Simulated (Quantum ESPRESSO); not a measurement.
# SiC (Moissanite 3C): zone-centre phonons

Which modes does SiC (Moissanite 3C) have at the zone centre?

Main program and level: Quantum ESPRESSO 7.5; DFT LDA, scalar-relativistic, plane waves, PseudoDojo norm-conserving pseudopotentials.

**What experiment says.**

“On melting of silicon carbide under pressure” (2012, arxiv:1210.3244) quotes from earlier work for SiC, 3C polytype (zincblende) (single crystals from silicon oxide and carbon black reaction at 2800 K, annealed in air): lattice constant a (a of cubic 3C-SiC starting crystals) 4.357 Å [Starting-material characterisation; no method, uncertainty or temperature given].

For SiC, 3C (beta, cubic zinc blende) (literature average; scatter up to 0.2), “Infrared properties of SiC particles” (1999, arxiv:astro-ph/9903031) quotes earlier work: ε∞ (high-frequency dielectric constant) 6.49 [average of published experimental values; polytype label garbled in the row, 3C inferred …].

For SiC, beta-SiC (3C, zinc blende) (near-stoichiometric polycrystalline SiC fibers (Hi-S, SA, Sylramic; C/Si below 1.1), cross sections, 300 K), “Non-Destructive Mechanical Characterization of Sic Fibers by Raman Spectroscopy” (2007, arxiv:cond-mat/0701342) gives, by micro-Raman backscattering, 514.5 nm: Raman mode (TO at Gamma (degenerate TO1/TO2), approximate peak position) about 796 cm⁻¹ [polymer-derived SiC fibers with excess carbon and stacking disorder; satellite line near …].

For SiC, 3C (zinc blende) (high-purity CVD 3C-SiC wafer, 292 K), “Optical properties of silicon carbide for astrophysical applications I. New laboratory infrared reflectance spectra and optical constants” (2008, arxiv:0803.1210) gives, by FTIR reflectance, classical dispersion analysis: infrared mode (TO at Gamma) about 797.5 cm⁻¹ [TO position from reflectance band and dispersion fit; imperfect surface polish].

### 1. Starting point

The structure is cubic, space group F-43m (No. 216). Conventional cell: a = 4.358 Å, b = 4.358 Å, c = 4.358 Å, α = 90.00°, β = 90.00°, γ = 90.00°. Nearest to Si lie 4 C at 1.89 Å. Nearest to C lie 4 Si at 1.89 Å. Farther neighbours are not listed.

### 2. A first look

A cheap run with smearing and empty bands tells whether the crystal has a gap, which decides between fixed occupations and smearing later on.

probe.in reads:

```
 &control
    calculation='scf',
    prefix='x',
    outdir='./tmp',
    pseudo_dir='./pseudo',
    tprnfor=.true.,
    tstress=.true.,
    verbosity='high',
 /
 &system
    ibrav=0,
    nat=2,
    ntyp=2,
    ecutwfc=90.0,
    occupations='smearing',
    smearing='gaussian',
    degauss=0.01,
 /
 &electrons
    conv_thr=1.0d-07,
    mixing_beta=0.7,
    electron_maxstep=100,
 /
ATOMIC_SPECIES
 Si     28.0850  Si.upf
 C      12.0110  C.upf
CELL_PARAMETERS angstrom
    -2.179000000    0.000000000    2.179000000
     0.000000000    2.179000000    2.179000000
    -2.179000000    2.179000000    0.000000000
ATOMIC_POSITIONS crystal
 Si     0.000000000   0.000000000   0.000000000
 C      0.250000000   0.250000000   0.250000000
K_POINTS automatic
 8 8 8 0 0 0
```

On the command line:

```console
OMP_NUM_THREADS=1 mpirun -n 4 pw.x -nk 4 -in probe.in > probe.out
```

The log of the run:

```text
[banners, grids, parts of the stress and lines that vanish by symmetry left out]
Program PWSCF v.7.5
     Message from routine setup:
     using ibrav=0 with symmetry is DISCOURAGED, use correct ibrav instead
[...]
kinetic-energy cutoff     =      90.0000  Ry
     charge density cutoff     =     360.0000  Ry
     scf convergence threshold =      1.0E-07
[...]
Exchange-correlation= SLA  PW   NOGX NOGC
                           (   1   4   0   0   0   0   0)
[...]
24 Sym. Ops. (no inversion) found
[...]
(     0          1          0      )
                  (     0          0          1      )
[...]
(  0.0000000  1.0000000  0.0000000 )
                  ( -0.0000000 -0.0000000  1.0000000 )
[...]
(     1          0         -1      )
                  (     0          0         -1      )
[...]
(  0.0000000  1.0000000  0.0000000 )
[...]
(    -1          0          1      )
                  (    -1          0          0      )
[...]
( -0.0000000 -0.0000000  1.0000000 )
                  (  0.0000000 -1.0000000 -0.0000000 )
[...]
number of k points=    29  Gaussian smearing, width (Ry)=  0.0100
[...]
End of self-consistent calculation
[...]
the Fermi energy is     9.9917 ev
!    total energy              =     -20.63322436 Ry
[...]
convergence has been achieved in   8 iterations
[...]
atom    1 type  1   force =     0.00000000    0.00000000   -0.00000000
     atom    2 type  2   force =    -0.00000000   -0.00000000    0.00000000
[...]
Total force =     0.000000     Total SCF correction =     0.000000
[...]
total   stress  (Ry/bohr**3)                   (kbar)     P=      -48.87
[...]
XML data file, charge density, pseudopotentials, collected wavefunctions

   JOB DONE.
```

Elapsed: 2.9 s, on 4 MPI ranks of Arm Neoverse V1, shared host.

This step gave:

```
volume per atom   : 10.35 Å³
pressure          : -4.887 GPa
gap on the k-mesh : 1.328 eV
```

A gap of 1.3 eV opens on this mesh, so the crystal is taken as an insulator; the start stands at -4.9 GPa.

### 3. Relaxation

The relaxation runs at a cutoff a fifth above that of the response, since stress converges more slowly with the basis than frequencies do. Forces and stress are brought to rest with tight thresholds.

relax.in reads:

```
 &control
    calculation='vc-relax',
    prefix='x',
    outdir='./tmp',
    pseudo_dir='./pseudo',
    tprnfor=.true.,
    tstress=.true.,
    forc_conv_thr=2.0d-05,
    etot_conv_thr=1.0d-07,
    nstep=40,
 /
 &system
    ibrav=0,
    nat=2,
    ntyp=2,
    ecutwfc=108,
    occupations='fixed',
    nbnd=6,
 /
 &electrons
    conv_thr=1.0d-11,
    mixing_beta=0.7,
    electron_maxstep=100,
 /
 &ions
 /
 &cell
    press_conv_thr=0.2,
 /
ATOMIC_SPECIES
 Si     28.0850  Si.upf
 C      12.0110  C.upf
CELL_PARAMETERS angstrom
    -2.179000000    0.000000000    2.179000000
     0.000000000    2.179000000    2.179000000
    -2.179000000    2.179000000    0.000000000
ATOMIC_POSITIONS crystal
 Si     0.000000000   0.000000000   0.000000000
 C      0.250000000   0.250000000   0.250000000
K_POINTS automatic
 10 10 10 0 0 0
```

On the command line:

```console
OMP_NUM_THREADS=1 mpirun -n 4 pw.x -nk 4 -in relax.in > relax.out
```

The log of the run:

```text
[banners, grids, parts of the stress and lines that vanish by symmetry left out]
[banner, memory and clock lines left out]
Program PWSCF v.7.5

[...]
kinetic-energy cutoff     =     108.0000  Ry
     charge density cutoff     =     432.0000  Ry
     scf convergence threshold =      1.0E-11
[...]
energy convergence thresh.=      1.0E-07
     force convergence thresh. =      2.0E-05
     press convergence thresh. =      2.0E-01
     Exchange-correlation= SLA  PW   NOGX NOGC
                           (   1   4   0   0   0   0   0)
[...]
24 Sym. Ops. (no inversion) found
[...]
number of k points=    47
[...]
End of self-consistent calculation
[...]
highest occupied, lowest unoccupied level (ev):     9.2524   10.5812
!    total energy              =     -20.63331281 Ry
[...]
convergence has been achieved in  20 iterations
[...]
atom    1 type  1   force =     0.00000000    0.00000000    0.00000000
     atom    2 type  2   force =    -0.00000000   -0.00000000    0.00000000
     Total force =     0.000000     Total SCF correction =     0.000000
[...]
total   stress  (Ry/bohr**3)                   (kbar)     P=      -49.01
[...]
number of bfgs steps    =   0
[...]
CELL_PARAMETERS (angstrom)
[...]
ATOMIC_POSITIONS (crystal)
Si               0.0000000000        0.0000000000        0.0000000000
C                0.2500000000        0.2500000000        0.2500000000
[...]
New effective cutoffs (rho, wfc):  438.01  109.81
[...]
End of self-consistent calculation
[...]
highest occupied, lowest unoccupied level (ev):     9.5690   10.8774
!    total energy              =     -20.63383038 Ry
[...]
convergence has been achieved in  10 iterations
[...]
atom    1 type  1   force =     0.00000000    0.00000000    0.00000000
     atom    2 type  2   force =    -0.00000000   -0.00000000   -0.00000000
     Total force =     0.000000     Total SCF correction =     0.000000
[...]
total   stress  (Ry/bohr**3)                   (kbar)     P=        6.13
[...]
number of bfgs steps    =   1
[...]
CELL_PARAMETERS (angstrom)
[...]
ATOMIC_POSITIONS (crystal)
Si               0.0000000000        0.0000000000       -0.0000000000
C                0.2500000000        0.2500000000        0.2500000000
[...]
New effective cutoffs (rho, wfc):  437.21  109.61
[...]
End of self-consistent calculation
[...]
highest occupied, lowest unoccupied level (ev):     9.5339   10.8446
!    total energy              =     -20.63383795 Ry
[...]
convergence has been achieved in  10 iterations
[...]
atom    1 type  1   force =    -0.00000000    0.00000000   -0.00000000
     atom    2 type  2   force =     0.00000000   -0.00000000    0.00000000
     Total force =     0.000000     Total SCF correction =     0.000000
[...]
total   stress  (Ry/bohr**3)                   (kbar)     P=       -0.20
[...]
number of bfgs steps    =   2
[...]
small trust_radius: resetting bfgs history
[...]
CELL_PARAMETERS (angstrom)
[...]
ATOMIC_POSITIONS (crystal)
Si               0.0000000000        0.0000000000       -0.0000000000
C                0.2500000000        0.2500000000        0.2500000000
[...]
New effective cutoffs (rho, wfc):  437.23  109.62
[...]
End of self-consistent calculation
[...]
highest occupied, lowest unoccupied level (ev):     9.5352   10.8458
!    total energy              =     -20.63383795 Ry
[...]
convergence has been achieved in   7 iterations
[...]
atom    1 type  1   force =    -0.00000000   -0.00000000    0.00000000
     atom    2 type  2   force =    -0.00000000   -0.00000000    0.00000000
     Total force =     0.000000     Total SCF correction =     0.000000
[...]
total   stress  (Ry/bohr**3)                   (kbar)     P=        0.03
[...]
bfgs converged in   4 scf cycles and   3 bfgs steps
[...]
End of BFGS Geometry Optimization
     Final enthalpy           =     -20.6338379547 Ry
     File ./tmp/x.bfgs deleted, as requested
[...]
CELL_PARAMETERS (angstrom)
[...]
ATOMIC_POSITIONS (crystal)
Si               0.0000000000        0.0000000000       -0.0000000000
C                0.2500000000        0.2500000000        0.2500000000
[...]
Final scf calculation at the relaxed structure.
[...]
kinetic-energy cutoff     =     108.0000  Ry
     charge density cutoff     =     432.0000  Ry
     scf convergence threshold =      1.0E-13
[...]
press convergence thresh. =      2.0E-01
     Exchange-correlation= SLA  PW   NOGX NOGC
                           (   1   4   0   0   0   0   0)
[...]
24 Sym. Ops. (no inversion) found
[...]
number of k points=    47
[...]
c_bands:  2 eigenvalues not converged
     c_bands:  1 eigenvalues not converged
     c_bands:  1 eigenvalues not converged
[...]
c_bands:  1 eigenvalues not converged
[...]
End of self-consistent calculation
[...]
highest occupied, lowest unoccupied level (ev):     9.5352   10.8458
!    total energy              =     -20.63383593 Ry
[...]
convergence has been achieved in  16 iterations
[...]
atom    1 type  1   force =    -0.00000000   -0.00000000    0.00000000
     atom    2 type  2   force =     0.00000000    0.00000000   -0.00000000
     Total force =     0.000000     Total SCF correction =     0.000000
[...]
total   stress  (Ry/bohr**3)                   (kbar)     P=        0.04
[...]
XML data file, charge density, pseudopotentials, collected wavefunctions
```

It took 24 s on 4 MPI ranks; 95 s of CPU time.

Relaxation path:

| step | energy less that of the first step (eV) | largest force (eV/Å) | pressure (GPa) | volume (Å³) |
| --- | --- | --- | --- | --- |
| 1 | 0.0000 | 0.0000 | -4.90 | 20.69 |
| 2 | -0.0070 | 0.0000 | 0.61 | 20.18 |
| 3 | -0.0071 | 0.0000 | -0.02 | 20.23 |
| 4 | -0.0071 | 0.0000 | 0.00 | 20.23 |
| 5 | -0.0071 | 0.0000 | 0.00 | 20.23 |

| conventional cell, symmetrised | before | after | change |
| --- | --- | --- | --- |
| a (Å) | 4.358 | 4.326 | -0.7 % |
| b (Å) | 4.358 | 4.326 | -0.7 % |
| c (Å) | 4.358 | 4.326 | -0.7 % |
| volume (Å³/atom) | 10.35 | 10.12 | -2.2 % |

Final coordinates:

```
CELL_PARAMETERS angstrom
-2.16277 0.00000 2.16277
0.00000 2.16277 2.16277
-2.16277 2.16277 0.00000
ATOMIC_POSITIONS crystal
Si 0.00000 0.00000 0.00000
C 0.25000 0.25000 0.25000
```

The last row of the table of steps is pw.x's closing run on a basis chosen anew for the final cell, so its energy can jump.

This step gave:

| Quantity | Value |
| --- | --- |
| volume per atom | 10.12 Å³ |
| pressure | 0.004 GPa |
| gap on the k-mesh | 1.311 eV |

The volume changes by -2.2 % from the cell with which this run began.

### 4. Self-consistent run for the response

The response is built on this ground state, so it is converged far tighter than an energy would need. With a gap, occupations are fixed, which also allows the response to an electric field.

scf.in reads:

```
 &control
    calculation='scf',
    prefix='x',
    outdir='./tmp',
    pseudo_dir='./pseudo',
    tprnfor=.true.,
    tstress=.true.,
 /
 &system
    ibrav=0,
    nat=2,
    ntyp=2,
    ecutwfc=90.0,
    occupations='fixed',
    nbnd=6,
 /
 &electrons
    conv_thr=1.0d-12,
    mixing_beta=0.7,
    electron_maxstep=100,
 /
ATOMIC_SPECIES
 Si     28.0850  Si.upf
 C      12.0110  C.upf
CELL_PARAMETERS angstrom
    -2.162766515    0.000000000    2.162766515
     0.000000000    2.162766515    2.162766515
    -2.162766515    2.162766515    0.000000000
ATOMIC_POSITIONS crystal
 Si     0.000000000   0.000000000   0.000000000
 C      0.250000000   0.250000000   0.250000000
K_POINTS automatic
 12 12 12 0 0 0
```

On the command line:

```console
OMP_NUM_THREADS=1 mpirun -n 4 pw.x -nk 4 -in scf.in > scf.out
```

The log of the run:

```text
[banners, grids, parts of the stress and lines that vanish by symmetry left out]
[banner, memory and clock lines left out]
Program PWSCF v.7.5

[...]
kinetic-energy cutoff     =      90.0000  Ry
     charge density cutoff     =     360.0000  Ry
     scf convergence threshold =      1.0E-12
[...]
Exchange-correlation= SLA  PW   NOGX NOGC
                           (   1   4   0   0   0   0   0)
[...]
24 Sym. Ops. (no inversion) found
[...]
number of k points=    72
[...]
c_bands:  1 eigenvalues not converged
[...]
End of self-consistent calculation
[...]
highest occupied, lowest unoccupied level (ev):     9.5350   10.8458
!    total energy              =     -20.63383628 Ry
[...]
convergence has been achieved in  21 iterations
[...]
atom    1 type  1   force =    -0.00000000    0.00000000   -0.00000000
     atom    2 type  2   force =     0.00000000   -0.00000000    0.00000000
     Total force =     0.000000     Total SCF correction =     0.000000
[...]
total   stress  (Ry/bohr**3)                   (kbar)     P=        0.06
[...]
XML data file, charge density, pseudopotentials, collected wavefunctions
```

Wall time 9.4 s (4 MPI ranks); 37 s of CPU time.

Numbers from this step:

```
pressure : 0.006000 GPa
```

The cell stands at 0.0060 GPa, close enough for phonons.

(Continued in part 2 of 2.)

[Host names and launcher messages were left out of these logs when they were recorded.]

[Logs are printed without paths, hosts, clocks, repeated set-up lines and the standing remarks that a program may print on its own settings, such as how far it seeks lower states.]

[Hosts, paths, dates, database ids (printed as entryN), source tags and the programs' standing remarks are cut or masked in the printed files.]
